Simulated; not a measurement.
# The vacancy V_F in LiF (Fm-3m) at charge +1, part 2 of 2

Wanted: the geometry of V_F at charge +1 in LiF (Fm-3m), and the states that it brings. We take a cell of 64 host atoms with 1 F taken out.

Plane-wave PAW DFT, PBEsol; relaxation and single points of a defect supercell at fixed charge in a uniform background.

So far: The structure; Geometry, PBEsol.

### Step 3. Single point on the relaxed structure

Level of this step: plane-wave PAW DFT, PBEsol; single point of a charged defect supercell on the structure relaxed with PBEsol; PAW set soft_1.

The relaxed structure is kept and the sampling changed to a 2×2×2 shifted mesh. This run also reports how far each state near the gap is spread.

The sampling is now a 2×2×2 shifted mesh.

qp1.point/input.yaml

```yaml
crystal:
  checkpoint: "../qp1.relax.run"
  host: checkpoint
total_charge: 1
basis:
  ecutwfc: 420
  xc_grid: 2
hamiltonian:
  xc: pbesol
  pseudopotentials: { kind: paw, paw: { folder: soft_1 }, xc_functional: pbe }
kpoints:
  mp_grid: { grid: [2, 2, 2], shift: [0.5, 0.5, 0.5] }
scf:
  occupations: { method: fermi_dirac, width: 0.01 }
  max_iter: 60
output:
  forces: true
  eigenvalues: true
  charged_corrections:
    epsilon: 2.09
    static_epsilon: 9.46
    defect_position: [0.25, 0.5, 0.5]
  eigenstates: { localisation: true }
  populations: true
  band_densities: [{ bands: [v1, v1] }, { bands: [c1, c1] }]
  write_density: true
  write_potential: true
  volumetric_format: npy
checkpoint:
  read: "../qp1.relax.run"
  write: "../qp1.point.run"
  compress: false
  write_wavefunctions: false
  write_every: 100000
```

On the command line:

```
dft run input.yaml --threads 4 --pin off --max-ram 7536MiB --backend cpu --events-out ev --progress --plain --runs-dir out
```

Numbers of over 12 decimals in the logs are rounded to 6 here.

Output:

```text
[...]
crystal.checkpoint: the structure is that of <dir>, a `relax` run, at its step 4: its result, under pbesol at a charge of 1 e; 63 atoms read, 0 with a starting moment; crystal.structure_sha256 for this input is
[...]
Crystal: 63 atoms, lattice volume = 514.534 Å³
Basis set: ecut = 420 eV, 10059 PW (Γ), exchange–correlation on 108×108×108 points (8 copies of the dense FFT grid, shifted against one another)
Bands: 219, of which v1, the nominal top of the filled ones, is band 156 counted from 1 (155 counted from 0)
Symmetry: 1 space group operations
[...]
k-points: 4 of 8 (time reversal used)
[...]
Stability of the state it starts from, as read at its close in the unpolarized treatment: not read negative (Ritz values of 1 − χ₀K, real part plus size of imaginary part, from 0.98 to 1.2, by its mixing steps under no symmetry)
[...]
iter 1 solved again at ethr=5.02e-9 eV; its pass at ethr=3.10e-3 eV (dr2=1.57e-5 eV) is discarded
[...]
SCF iter   4: F=-31412.473075 eV  HF=-31412.473075 eV  |F-HF|=1.63e-8  |Δ(HF+E_count)|=   4.23e-8  Δρ=4.99e-6  dr2=8.54e-8  ethr=3.21e-11  ⟨swp⟩=9.8  Hψ=5634  notcnv=0
SCF 1 converged in 4 iterations: F = -31412.473075 eV  dr2 = 8.54e-8
[...]
SCF converged after 4 iterations
Free energy (F): -31412.473075 eV
[...]
Internal energy: -31412.473075 eV  (E = F + TS)
E sigma→0 (E₀):  -31412.473075 eV
Fermi energy:    4.541409 eV
[...]
--- Forces (eV/Å), atoms counted from 1 ---
  atom   1  Li     0.00094807    -0.00011280    -0.00026261
  atom   2  Li     0.00077466     0.00077648     0.00021060
  [... 9 atoms left out ...]
  atom  12  Li    -0.00080193     0.00092963    -0.00044772
  [... 6 atoms left out ...]
  atom  19  Li    -0.00043480    -0.00014486     0.00076817
  [... 1 atom left out ...]
  atom  21  F     -0.00012700    -0.00045808     0.00008063
  [... 2 atoms left out ...]
  atom  24  F     -0.00013882    -0.00119558     0.00082008
  atom  25  Li     0.00114741     0.00035764     0.00096392
  [... 1 atom left out ...]
  atom  27  Li    -0.00000616    -0.00003980    -0.00058759
  atom  28  Li     0.00005037    -0.00083333    -0.00015203
  [... 1 atom left out ...]
  atom  30  F      0.00053272    -0.00079587     0.00003241
  [... 25 atoms left out ...]
  atom  56  Li    -0.00055680     0.00005648    -0.00122183
  [... 4 atoms left out ...]
  atom  61  F     -0.00009353    -0.00036404     0.00015564
  [... 2 atoms left out ...]
  max |Σ_I F_I| component: 1.21e-4 eV/Å
--- Charged-cell corrections in eV (Makov–Payne, q = +1.000 e, ε = 2.090 of the electrons, 9.460 with the ions) ---
[...]
E_corr1          = +1.219764  (monopole, q²α_M/2εL)
  F Makov-Payne    = n/a  (the rows are of the electrons' constant alone; dft place-levels tells what screens the charge)
[...]
--- Band table (eV) ---
[...]
[... further k-points left out ...]
--- Löwdin populations: 63 sites ---
  site symbol       q [e]
     0     Li      2.2184
     1     Li      2.2195
  [... 9 atoms left out ...]
    11     Li      2.2076
  [... 6 atoms left out ...]
    18     Li      2.2076
  [... 1 atom left out ...]
    20      F      7.7155
  [... 2 atoms left out ...]
    23      F      7.7155
    24     Li      2.2076
  [... 1 atom left out ...]
    26     Li      2.2076
    27     Li      2.2076
  [... 1 atom left out ...]
    29      F      7.7155
  [... 25 atoms left out ...]
    55     Li      2.2076
  [... 4 atoms left out ...]
    60      F      7.7155
  [... 2 atoms left out ...]
  spilling = 0.005919 (of n_electrons = 312.000000)
--- Band densities, each state counted as filled ---
  window                                       electrons  max residual (eV)  cut levels
  bands: [v1, v1]                               2.000000             3.4e-9           4
  bands: [c1, c1]                               2.000000             5.0e-5           0
```

Run time: 28 s. Hardware: 4 threads of AMD EPYC 7B13 (Zen 3), shared host; peak memory 2.3 GiB.

Under PBEsol at a 2×2×2 shifted mesh the largest force component on this structure is 0.00 eV/Å.

States next to the filling edge at the first k-point, on the run's own zero (eigenstates.tsv). The participation number counts the atoms that a state is spread over, of 63; bands count from 0.

```
spin  band  energy (eV)  occupation  participation  largest share on  share
both   150        0.686        2.00           24.2                F6   0.06
both   151        0.782        2.00           22.6               F38   0.10
both   152        0.782        2.00           22.6               F38   0.10
both   153        0.789        2.00           27.0               F55   0.05
both   154        0.830        2.00           30.2               F46   0.06
both   155        0.830        2.00           30.2               F53   0.05
both   156        8.246        0.00           12.5              Li12   0.11
both   157       10.548        0.00           60.8               Li1   0.02
both   158       11.295        0.00           53.9               F52   0.04
both   159       11.295        0.00           53.9               F24   0.04
both   160       11.539        0.00           55.7               Li2   0.03
```

Under PBEsol at the first k-point of a 2×2×2 shifted mesh, the highest filled state is spread over 30 of 63 atoms, and the lowest empty one, 7.42 eV above it, is spread over 12 of 63 atoms.

Löwdin populations of the atoms near the centre, and their excess over far atoms of the same element, which can also hold differences between inequivalent host sites (the log counts sites from 0):

```
atom  distance from the centre (Å)  electrons  excess
Li28                          2.18      2.208  -0.011
Li19                          2.19      2.208  -0.011
Li25                          2.19      2.208  -0.011
Li56                          2.19      2.208  -0.011
Li27                          2.19      2.208  -0.011
Li12                          2.19      2.208  -0.011
 F24                          2.76      7.716  -0.001
 F30                          2.76      7.716  -0.001
```

Smooth density of the highest filled band in the ac plane at fractional y = 0.500, through the centre, with atoms of Li and F within 0.45 Å of it.

Values in units of 1e-2 Å⁻³, 12 rows by 16 columns, each cell a mean:
```
0.0 0.0 0.2 1.5 2.1 0.5 0.0 0.0 0.0 0.0 0.2 2.2 3.5 0.6 0.1 0.0
0.3 0.1 0.0 0.1 0.1 0.0 0.1 0.2 0.2 0.0 0.0 0.1 0.1 0.0 0.0 0.1
5.1 1.1 0.1 0.0 0.0 0.0 0.4 3.7 3.8 0.5 0.0 0.0 0.0 0.0 0.2 1.9
3.5 0.7 0.1 0.0 0.0 0.0 0.2 2.2 3.6 0.5 0.0 0.0 0.0 0.0 0.2 2.1
0.2 0.1 0.0 0.0 0.0 0.0 0.0 0.1 0.2 0.1 0.0 0.2 0.3 0.1 0.0 0.1
0.0 0.0 0.0 0.0 0.0 0.0 0.0 0.0 0.0 0.0 0.2 2.4 3.9 0.6 0.0 0.0
0.0 0.0 0.0 0.0 0.0 0.0 0.0 0.0 0.0 0.0 0.1 1.5 2.5 0.4 0.0 0.0
0.4 0.1 0.0 0.0 0.0 0.0 0.1 0.3 0.5 0.1 0.0 0.1 0.1 0.0 0.1 0.3
5.8 1.1 0.1 0.0 0.0 0.0 0.3 3.7 5.3 0.7 0.1 0.0 0.0 0.0 0.3 2.9
2.7 0.7 0.1 0.0 0.0 0.0 0.3 2.1 1.9 0.3 0.0 0.0 0.0 0.0 0.1 1.0
0.1 0.0 0.0 0.2 0.2 0.1 0.0 0.1 0.1 0.0 0.0 0.3 0.4 0.1 0.0 0.0
0.0 0.0 0.3 2.6 3.8 0.8 0.1 0.0 0.0 0.0 0.3 4.0 6.8 1.0 0.1 0.0
```
Columns run along a (8.0 Å), rows up along c (8.0 Å). Atoms in or near the plane, at fractional coordinates: Li at (0.00, 0.00), Li at (0.25, 0.23), F at (0.01, 0.26), F at (0.25, 0.00), Li at (0.98, 0.50), Li at (0.25, 0.77), F at (0.01, 0.74), Li at (0.50, 0.00), Li at (0.75, 0.25), F at (0.49, 0.26), F at (0.75, 0.00), Li at (0.52, 0.50), Li at (0.75, 0.75), F at (0.49, 0.74) and more.

Smooth density of the lowest empty band in the ac plane at fractional y = 0.500, through the centre, with atoms of Li and F within 0.45 Å of it.

Ten steps, logarithmic in the rise over the least value, from '_' (0.00 Å⁻³) to '@' (0.14 Å⁻³), each cell a mean:
```
______________________..______..::::________
..____________________......____________....
..________..________..::::::..________..::::
::______::==--______..----::..______..::----
====..__::++==____--==++==::....____..::--++
%%##::--==++==--..++%%##::....__..__....::--
##**--++**####**==--##**..________________--
..::++##%%%%%%%%**==....____________________
--++##%%@@@@@@%%%%**==..____________________
--**%%@@@@@@@@@@%%##++::--______________::::
++##%%@@@@@@@@@@@@%%**++++::____________==++
==##%%@@@@@@@@@@%%%%**--==..____________--==
--**##%%@@@@@@@@%%##++..____________________
..==**%%%%@@%%%%##++--______________________
++--==**##%%%%##++::====..________________::
@@##::==++****++--++@@##......________..__::
****::..::++--..__==****==::..........::--++
::..____::++==____....====::..______..::--==
..________::..______..::::::..______....::::
..____________________......__________......
______________________..________....______..
..____________________..______..----________
```
Columns run along a (8.0 Å), rows up along c (8.0 Å). Atoms in or near the plane, at fractional coordinates: Li at (0.00, 0.00), Li at (0.25, 0.23), F at (0.01, 0.26), F at (0.25, 0.00), Li at (0.98, 0.50), Li at (0.25, 0.77), F at (0.01, 0.74), Li at (0.50, 0.00), Li at (0.75, 0.25), F at (0.49, 0.26), F at (0.75, 0.00), Li at (0.52, 0.50), Li at (0.75, 0.75), F at (0.49, 0.74) and more.

Valence density in the ac plane at fractional y = 0.500, through the centre, with atoms of Li and F within 0.45 Å of it. It is the smooth field of the valence electrons, not physical close to the nuclei.

Ten even steps from '_' (0 e/Å³) to '@' (12 e/Å³), each cell a mean:
```
--______::**==..____..--______::**==..____::
__________....__________________....________
____________________________________________
..________..________....____________________
**::____..++--____..==++::______--::______--
@@==______--::____..##%%--____..++--____..++
==::________________----..________________::
____________________________________________
____________________________________________
______________________..______..--::______..
--__________________..++--____--@@**..__..++
::____________________--::____::**==..____--
________________________________....________
____________________________________________
....________________....__________________..
%%--______..______..**##::______--::______==
@@==____..++--____..**%%::____..++--____..++
::..______--::______::::..______..________..
____________________________________________
____________________________________________
..______..--::________..______..--::________
++..____--@@##..____--++..____--@@**..____--
```
Columns run along a (8.0 Å), rows up along c (8.0 Å). Atoms in or near the plane, at fractional coordinates: Li at (0.00, 0.00), Li at (0.25, 0.23), F at (0.01, 0.26), F at (0.25, 0.00), Li at (0.98, 0.50), Li at (0.25, 0.77), F at (0.01, 0.74), Li at (0.50, 0.00), Li at (0.75, 0.25), F at (0.49, 0.26), F at (0.75, 0.00), Li at (0.52, 0.50), Li at (0.75, 0.75), F at (0.49, 0.74) and more.

### Step 4. Results

```json
{"charge": "+1", "total moment": "none, the run has no spin polarisation", "energy gained in the first finished relaxation of this state as set up": "1.59 eV, from the randomly displaced start", "largest displacement from the ideal sites": "0.19 Å", "atoms nearest to the centre": "Li 2.18, Li 2.19, Li 2.19, Li 2.19, Li 2.19, Li 2.19 Å", "correction by place-levels, image charge and alignment (PBEsol)": "0.08 eV", "highest filled state at the first k-point": "spread over 30 of 63 atoms", "lowest empty state at the first k-point": "7.42 eV above it, spread over 12 of 63 atoms"}
```

**Reading.** At charge +1 the cell relaxes by 1.59 eV from its start (a figure that depends in part on that start) in its first finished relaxation; after the last one (PBEsol) atoms stand up to 0.19 Å from the ideal sites; at the first k-point the highest filled state is spread over 30 of 63 atoms and the lowest empty one lies 7.42 eV above it. place-levels (PBEsol) holds charge +1 at 0 μB, and puts (+1/0) at 6.08 eV above the valence top, with a gap of 9.06 eV. The energy fell by 1.593 eV from the randomly displaced start; against the sites as typed, Li25 ends farthest off, by 0.19 Å, once the mean shift is taken out. Against a neutral run at the same places, place-levels reads the difference in charge as narrow (0.82 Å where it is widest against the cell, wide from 1.39 Å); the carrier so read can be that of either run. What this leaves open: the images are only 8.0 Å apart; PBEsol makes the gap too small and tends to spread out bound carriers.

[Logs are printed without paths, hosts, clocks, repeated set-up lines and the standing remarks that a program may print on its own settings, such as how far it seeks lower states.]

[Hosts, paths, dates, database ids (printed as entryN), source tags and the programs' standing remarks are cut or masked in the printed files.]

[A defect's name tells the site on which it was built; relaxed atoms can leave that site.]

[For some hosts the program warned that the k-mesh of the response run may be too coarse for force constants and the static dielectric constant; such warnings are not shown here.]
